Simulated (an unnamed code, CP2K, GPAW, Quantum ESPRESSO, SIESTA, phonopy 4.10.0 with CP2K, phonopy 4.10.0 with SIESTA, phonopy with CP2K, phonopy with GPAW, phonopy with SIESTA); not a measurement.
# Sn (I4_1/amd): modes at Γ in several programs, part 2 of 2

Aim: the zone-centre modes of Sn (I4_1/amd) from the forces on displaced atoms, in more than one program.

GPAW 26.7.0; DFT LDA, scalar-relativistic, plane waves, GPAW PAW setups (first level; the others are named where they enter).

So far, highest optical zone-centre mode (no LO-TO term) (cm⁻¹): step 6 (force constants by phonopy, GPAW LDA (own cell)) 134.

**9. From forces to phonons, CP2K LDA DZVP-MOLOPT-SR-GTH (own cell)**

Level of this step: DFT LDA, Gaussian and plane waves, DZVP-MOLOPT-SR-GTH basis, GTH pseudopotentials (phonopy 4.10.0 with CP2K).

phonons.py

```python
import numpy as np
import phonopy

ph = phonopy.load('phonopy_disp.yaml', produce_fc=False, is_nac=False)
f = np.load('forces.npy')
ph.forces = f - f.mean(axis=1, keepdims=True)
ph.produce_force_constants()
ph.symmetrize_force_constants()
ph.run_qpoints([[0, 0, 0]])
print('THz', np.round(ph.qpoints.frequencies[0], 3))
ph.set_irreps([0, 0, 0], degeneracy_tolerance=0.05)
ph.show_irreps()
```

The run is started by

```console
$ python phonons.py
```

The log of the run:

```text
THz [-0.     0.     0.     1.44   3.856  3.856]

-------------------------------
  Irreducible representations
-------------------------------
q-point: [0. 0. 0.]
Point group: 4/mmm
Point group at q-point: 4/mmm

Original rotation matrices:

     1         2         3         4         5         6
 --------  --------  --------  --------  --------  --------
  1  0  0   0  1  0   0  1 -1   1  0 -1  -1  0  0   0 -1  0
  0  1  0   0  1 -1   1  0 -1   1  0  0  -1  0  1  -1  0  0
  0  0  1  -1  1  0   0  0 -1   1 -1  0  -1  1  0   0  0 -1

     7         8         9        10        11        12
 --------  --------  --------  --------  --------  --------
  0 -1  1  -1  0  1  -1  0  0   0 -1  0   0 -1  1  -1  0  1
  0 -1  0   0 -1  1   0 -1  0   0 -1  1  -1  0  1  -1  0  0
  1 -1  0   0  0  1   0  0 -1   1 -1  0   0  0  1  -1  1  0

    13        14        15        16
 --------  --------  --------  --------
  1  0  0   0  1  0   0  1 -1   1  0 -1
  1  0 -1   1  0  0   0  1  0   0  1 -1
  1 -1  0   0  0  1  -1  1  0   0  0 -1

Transformation matrix:

-0.500  0.500  0.500
 0.500 -0.500  0.500
 0.500  0.500 -0.500

Rotation matrices after transformation matrix:

     E        C4        C2        C4        C2'      C2''
 --------  --------  --------  --------  --------  --------
  1  0  0   0 -1  0  -1  0  0   0  1  0   1  0  0   0 -1  0
  0  1  0   1  0  0   0 -1  0  -1  0  0   0 -1  0  -1  0  0
  0  0  1   0  0  1   0  0  1   0  0  1   0  0 -1   0  0 -1

    C2'      C2''        i        S4        sgh       S4
 --------  --------  --------  --------  --------  --------
 -1  0  0   0  1  0  -1  0  0   0  1  0   1  0  0   0 -1  0
  0  1  0   1  0  0   0 -1  0  -1  0  0   0  1  0   1  0  0
  0  0 -1   0  0 -1   0  0 -1   0  0 -1   0  0 -1   0  0 -1

    sgv       sgd       sgv       sgd
 --------  --------  --------  --------
 -1  0  0   0  1  0   1  0  0   0 -1  0
  0  1  0   1  0  0   0 -1  0  -1  0  0
  0  0  1   0  0  1   0  0  1   0  0  1

Character table:

  1 (  -0.000): Not found. Try adjusting tolerance value in IRREPS.
    ( 3,   0.0) ( 1,   0.0) ( 1, 180.0) ( 1,   0.0) ( 1, 180.0) ( 1, 180.0)
    ( 1, 180.0) ( 1, 180.0) ( 3, 180.0) ( 1, 180.0) ( 1,   0.0) ( 1, 180.0)
    ( 1,   0.0) ( 1,   0.0) ( 1,   0.0) ( 1,   0.0)

  4 (   1.440): B1g
    ( 1,   0.0) ( 1, 180.0) ( 1,   0.0) ( 1, 180.0) ( 1,   0.0) ( 1, 180.0)
    ( 1,   0.0) ( 1, 180.0) ( 1,   0.0) ( 1, 180.0) ( 1,   0.0) ( 1, 180.0)
    ( 1,   0.0) ( 1, 180.0) ( 1,   0.0) ( 1, 180.0)

  5 (   3.856): Eg
    ( 2,   0.0) ( 0,   0.0) ( 2, 180.0) ( 0,   0.0) ( 0,   0.0) ( 0,   0.0)
    ( 0,   0.0) ( 0,   0.0) ( 2,   0.0) ( 0,   0.0) ( 2, 180.0) ( 0,   0.0)
    ( 0,   0.0) ( 0,   0.0) ( 0,   0.0) ( 0,   0.0)
```

Worked out from the results:

- highest optical zone-centre mode (no LO-TO term): 128.6 cm⁻¹
- lowest optical zone-centre mode: 48.05 cm⁻¹

No LO-TO term; unit eigenvectors of the mass-weighted matrix. Modes at Γ:

```tsv
mode	frequency (cm⁻¹)
1	0.0
2	0.0
3	0.0
4	48.0
5	128.6
6	128.6
```

Displacements in mode 4 (48.0 cm⁻¹), the largest set to 1:
```
Sn1  0.00  0.00  1.00
Sn2  0.00  0.00 -1.00
```

Displacements in mode 6 (128.6 cm⁻¹), the largest set to 1:
```
Sn1  0.00  1.00  0.00
Sn2  0.00 -1.00  0.00
```

The highest optical mode goes from 134 cm⁻¹ in the first level to 129 cm⁻¹, in a cell 0.1 % smaller.

**10. Side by side: GPAW LDA 500 (own cell) and CP2K LDA DZVP-MOLOPT-SR-GTH 800 (own cell)**

Modes are matched by rank at each shared wavevector, so modes of unlike symmetry can be paired where their order differs.

Worked out from the results:

| Item | Value |
| --- | --- |
| root-mean-square difference | 4.31 cm⁻¹ |
| largest difference | 4.9 cm⁻¹ |

Mode numbers are those of the first run; the acoustic modes at Γ are left out. Frequencies side by side, by row:

```tsv
q (reciprocal lattice)	mode	GPAW LDA 500 (own cell) (cm⁻¹)	CP2K LDA DZVP-MOLOPT-SR-GTH 800 (own cell) (cm⁻¹)
0 0 0	4	45.26	48.05
0 0 0	5	133.5	128.6
0 0 0	6	133.5	128.6
```

The largest difference on the solved modes is 4.9 cm⁻¹, 3.7 % of the first level's highest frequency, between 134 and 129 cm⁻¹ as paired by rank.

**11. Forces on displaced atoms, SIESTA LDA TZP**

Strictly confined atomic orbitals (TZP) keep the basis small; forces then carry an error of the basis and a ripple from the real-space grid.

This step: DFT LDA, numerical atomic orbitals (TZP), PseudoDojo norm-conserving pseudopotentials converted to PSML (SIESTA 5.4.2).

forces.py

```python
import os
import numpy as np
from ase.io import read, write
from ase.units import Rydberg
from ase.calculators.siesta import Siesta
from ase.calculators.siesta.parameters import Species
from glob import glob

def calculator(label):
    return Siesta(label='siesta', directory=label, command='mpirun -n 4 siesta < PREFIX.fdf > PREFIX.out', xc='PW92', basis_set='TZP',
                  energy_shift=0.02 * Rydberg, mesh_cutoff=800 * Rydberg, spin='non-polarized', pseudo_path=os.path.abspath('pseudo'), symlink_pseudos=True,
                  species=[Species(symbol=e, basis_set='TZP', pseudopotential=e + '.psml') for e in ['Sn']],
                  fdf_arguments={'kgrid.MonkhorstPack': ['16 0 0 0.0', '0 16 0 0.0', '0 0 16 0.0'], 'SCF.DM.Tolerance': 1e-6, 'MaxSCFIterations': 200, 'SCF.MustConverge': True,
                                 'ElectronicTemperature': '0.1 eV', 'SCF.Mixer.Weight': 0.2, 'SCF.Mixer.History': 8, 'Diag.ParallelOverK': True,
                                 'Grid.CellSampling': ['0.5 0.5 0.0', '0.5 0.0 0.5', '0.0 0.5 0.5']})

forces = []
for name in sorted(glob('POSCAR-*')):
    atoms = read(name, format='vasp')
    atoms.calc = calculator(name.replace('POSCAR', 'disp'))
    forces.append(atoms.get_forces())
    print(name, 'energy', round(atoms.get_potential_energy(), 6), 'eV  largest force', round(float(abs(forces[-1]).max()), 5), 'eV/A', flush=True)
np.save('forces.npy', np.array(forces))
```

POSCAR

```
Sn
 1.0000000000000000
    -2.8835509999999998    2.8835509999999998    1.5675775999999999
     2.8835509999999993   -2.8835510000000006    1.5675776000000001
     2.8835510000000002    2.8835510000000011   -1.5675775999999999
 Sn 
   2
Direct
  0.7499999999999999  0.2500000000000001  0.4999999999999999
 -0.0000000000000000  0.0000000000000000  0.0000000000000000
```

displace.py

```python
import phonopy
from phonopy.interface.calculator import read_crystal_structure, write_supercells_with_displacements

cell, info = read_crystal_structure('POSCAR', interface_mode='vasp')
ph = phonopy.Phonopy(cell, supercell_matrix=[1, 1, 1], primitive_matrix='P')
ph.generate_displacements(distance=0.01)
write_supercells_with_displacements('vasp', ph.supercell, ph.supercells_with_displacements)
ph.save('phonopy_disp.yaml')
print(len(ph.supercells_with_displacements), 'displaced supercells of', len(ph.supercell), 'atoms')
```

The run is started by

```console
$ python displace.py
$ python forces.py
```

The log of the run:

```text
POSCAR-001 energy -4273.412041 eV  largest force 0.03052 eV/A
```

Numbers from this step:

- net force left over, by displaced cell: 1.90e-4 eV/Å

The largest force component is 0.031 eV/Å.

**12. From forces to phonons, SIESTA LDA TZP**

phonons.py is that of step 9.

The run is started by

```console
$ python phonons.py
```

The log of the run:

```text
THz [-0.     0.     0.     1.014  4.355  4.355]

-------------------------------
  Irreducible representations
-------------------------------
q-point: [0. 0. 0.]
Point group: 4/mmm
Point group at q-point: 4/mmm

Original rotation matrices:

     1         2         3         4         5         6
 --------  --------  --------  --------  --------  --------
  1  0  0   0  1  0   0  1 -1   1  0 -1  -1  0  0   0 -1  0
  0  1  0   0  1 -1   1  0 -1   1  0  0  -1  0  1  -1  0  0
  0  0  1  -1  1  0   0  0 -1   1 -1  0  -1  1  0   0  0 -1

     7         8         9        10        11        12
 --------  --------  --------  --------  --------  --------
[...]
13        14        15        16
 --------  --------  --------  --------
  1  0  0   0  1  0   0  1 -1   1  0 -1
  1  0 -1   1  0  0   0  1  0   0  1 -1
  1 -1  0   0  0  1  -1  1  0   0  0 -1

Transformation matrix:

-0.500  0.500  0.500
 0.500 -0.500  0.500
 0.500  0.500 -0.500

Rotation matrices after transformation matrix:

     E        C4        C2        C4        C2'      C2''
 --------  --------  --------  --------  --------  --------
[...]
C2'      C2''        i        S4        sgh       S4
 --------  --------  --------  --------  --------  --------
[...]
0  1  0   1  0  0   0 -1  0  -1  0  0   0  1  0   1  0  0
  0  0 -1   0  0 -1   0  0 -1   0  0 -1   0  0 -1   0  0 -1

    sgv       sgd       sgv       sgd
 --------  --------  --------  --------
 -1  0  0   0  1  0   1  0  0   0 -1  0
  0  1  0   1  0  0   0 -1  0  -1  0  0
  0  0  1   0  0  1   0  0  1   0  0  1

Character table:

  1 (  -0.000): Not found. Try adjusting tolerance value in IRREPS.
    ( 3,   0.0) ( 1,   0.0) ( 1, 180.0) ( 1,   0.0) ( 1, 180.0) ( 1, 180.0)
    ( 1, 180.0) ( 1, 180.0) ( 3, 180.0) ( 1, 180.0) ( 1,   0.0) ( 1, 180.0)
    ( 1,   0.0) ( 1,   0.0) ( 1,   0.0) ( 1,   0.0)

  4 (   1.014): B1g
    ( 1,   0.0) ( 1, 180.0) ( 1,   0.0) ( 1, 180.0) ( 1,   0.0) ( 1, 180.0)
    ( 1,   0.0) ( 1, 180.0) ( 1,   0.0) ( 1, 180.0) ( 1,   0.0) ( 1, 180.0)
    ( 1,   0.0) ( 1, 180.0) ( 1,   0.0) ( 1, 180.0)

  5 (   4.355): Eg
    ( 2,   0.0) ( 0,   0.0) ( 2, 180.0) ( 0,   0.0) ( 0,   0.0) ( 0,   0.0)
    ( 0,   0.0) ( 0,   0.0) ( 2,   0.0) ( 0,   0.0) ( 2, 180.0) ( 0,   0.0)
    ( 0,   0.0) ( 0,   0.0) ( 0,   0.0) ( 0,   0.0)
```

Worked out from the results:

| Property | Result |
| --- | --- |
| highest optical zone-centre mode (no LO-TO term) | 145.3 cm⁻¹ |
| lowest optical zone-centre mode | 33.83 cm⁻¹ |

No LO-TO term; unit eigenvectors of the mass-weighted matrix. Modes at Γ:

```tsv
mode	frequency (cm⁻¹)
1	0.0
2	0.0
3	0.0
4	33.8
5	145.3
6	145.3
```

Displacements in mode 4 (33.8 cm⁻¹), the largest set to 1:
```
Sn1  0.00  0.00  1.00
Sn2  0.00  0.00 -1.00
```

Displacements in mode 5 (145.3 cm⁻¹), the largest set to 1:
```
Sn1  0.00  1.00  0.00
Sn2  0.00 -1.00  0.00
```

The highest optical mode goes from 134 cm⁻¹ in the first level to 145 cm⁻¹ in the same cell.

**13. Side by side: GPAW LDA 500 (own cell) and SIESTA LDA TZP**

Modes are paired by rank here, not by symmetry.

Worked out from the results:

| Item | Value |
| --- | --- |
| root-mean-square difference | 11.64 cm⁻¹ |
| largest difference | 11.74 cm⁻¹ |

Mode numbers are those of the first run; the acoustic modes at Γ are left out. Frequencies side by side, by row:

```tsv
q (reciprocal lattice)	mode	GPAW LDA 500 (own cell) (cm⁻¹)	SIESTA LDA TZP (cm⁻¹)
0 0 0	4	45.26	33.83
0 0 0	5	133.5	145.3
0 0 0	6	133.5	145.3
```

The largest difference on the solved modes is 11.7 cm⁻¹, 8.8 % of the first level's highest frequency, between 134 and 145 cm⁻¹ as paired by rank. With one functional a miss of this size is no scatter between programs: it points to the atomic-orbital basis or the pseudopotentials of the second run.

**14. All levels side by side**

Results are set side by side.

Optical modes at the zone centre, no LO-TO term. Levels:

```tsv
level	volume (Å³/atom)	highest (cm⁻¹)	median (cm⁻¹)	lowest optical (cm⁻¹)	imaginary modes
GPAW LDA 500 (own cell)	26.07	133.5	133.5	45.3	0
CP2K LDA DZVP-MOLOPT-SR-GTH 800 (own cell)	26.05	128.6	128.6	48	0
SIESTA LDA TZP	26.07	145.3	145.3	33.8	0
```

The highest mode spans 128.6 to 145.3 cm⁻¹ over the rows.

**15. What came out**

| Item | Value |
| --- | --- |
| space group after relaxation | I4_1/amd |
| highest and lowest optical mode, GPAW LDA 500 (own cell) | 134 and 45 cm⁻¹ |
| highest and lowest optical mode, CP2K LDA DZVP-MOLOPT-SR-GTH 800 (own cell) | 129 and 48 cm⁻¹ |
| highest and lowest optical mode, SIESTA LDA TZP | 145 and 34 cm⁻¹ |
| highest optical zone-centre mode (no LO-TO term) (first level) | 133.5 cm⁻¹ |

What this shows: With GPAW LDA the optical modes of Sn at the zone centre run from 45 to 134 cm⁻¹, so it is stable at Γ. In the first level's cell, SIESTA LDA TZP misses GPAW LDA 500 by 8.7 % of its highest frequency (root mean square). Each in its own relaxed cell, CP2K LDA DZVP-MOLOPT-SR-GTH 800 misses GPAW LDA 500 by 3.2 % of its highest frequency (root mean square). CP2K LDA DZVP-MOLOPT-SR-GTH 800 (own cell) and SIESTA LDA TZP stand 12 % apart by the same measure. The levels ran on unlike k meshes (14×14×14 and 16×16×16), which enters the differences in a metal. Where modes are paired by rank, a crossing of modes can hide larger changes than these shares show. No phonons were obtained from Quantum ESPRESSO LDA. No row of the table has an imaginary mode at the zone centre; other wavevectors were not solved. These are harmonic frequencies at zero temperature: anharmonic shifts and linewidths and thermal expansion are left out. In a metal the frequencies hang on the k mesh and the smearing, most of all near Kohn anomalies. The unnamed code's run uses PAW files made for PBE under another functional. The structure comes from a database and need not be the phase that is stable at ambient conditions. The electrons are smeared by 0.0999611 and 0.1 eV in the forces, which acts like an electron temperature; in a metal or semimetal, modes can move by several per cent with it and with the k mesh.

[Host names and launcher messages were left out of these logs when they were recorded.]

[Logs are printed without paths, hosts, clocks, repeated set-up lines and the standing remarks that a program may print on its own settings, such as how far it seeks lower states.]

[Hosts, paths, dates, database ids (printed as entryN), source tags and the programs' standing remarks are cut or masked in the printed files.]

[This study's Quantum ESPRESSO runs used version 7.5.]
